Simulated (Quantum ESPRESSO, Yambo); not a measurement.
Two runs on BN (Qingsongite).

Symmetry: F-43m, No. 216, cubic system. Conventional cell: a = 3.615 Å, b = 3.615 Å, c = 3.615 Å, α = 90.00°, β = 90.00°, γ = 90.00°. Nearest to B lie 4 N at 1.57 Å. N has 4 B at 1.57 Å nearest. Farther neighbours and most contacts between anions are not listed.

```xyz
2
Lattice="0.0000 1.8075 1.8075 1.8075 0.0000 1.8075 1.8075 1.8075 0.0000" Properties=species:S:1:pos:R:3 pbc="T T T"
B     0.0000    0.0000    0.0000
N     0.9037    0.9038    0.9037
```

The cell and positions come from the Crystallography Open Database and are kept as given unless a step says otherwise.

The first (Yambo, G0W0 on PBE, norm-conserving files, 6×6×6 mesh, 30 bands, screening to 129.3 eV, Godby-Needs plasmon pole) moved the gap on the mesh from 4.53 eV to 5.87 eV.

**Question.** What gap does the second give (Yambo, evGW0 on PBE, norm-conserving files, 6×6×6 mesh, 30 bands, screening to 129.3 eV, Godby-Needs plasmon pole, carried to self-consistency)?

6.06 eV, that is +0.19 eV from the first. Updating the levels in G widens the gap a little.

The 6×6×6 mesh is coarse for this cell, which bears on the long-range parts of exchange and screening.

Wall times in the study that this comes from, which may hold more runs than are used here (PBE, BN, 2 atoms, cutoff 72 Ry), all on 4 MPI ranks of Arm Neoverse V1, shared host:

| program | run | k-mesh | bands | wall time |
| --- | --- | --- | --- | --- |
| Quantum ESPRESSO's pw.x | SCF | 10×10×10 | – | 2.3 s |
| Quantum ESPRESSO's pw.x | states at fixed density | 6×6×6 | 30 | 1.4 s |

Each time is that of one step. Some steps read the files of earlier runs, which need not all be listed here.

[Paths, hosts, dates, memory and timing lines, banners, echoed tables and standing remarks are left out of the program output.]

[Logs are printed without paths, hosts, clocks, repeated set-up lines and the standing remarks that a program may print on its own settings, such as how far it seeks lower states.]

[Runs of the session that timed out or met a known fault of the program may be left out.]

[Hosts, paths, dates, database ids (printed as entryN), source tags and the programs' standing remarks are cut or masked in the printed files.]

[This study's Quantum ESPRESSO runs used version 7.5.]
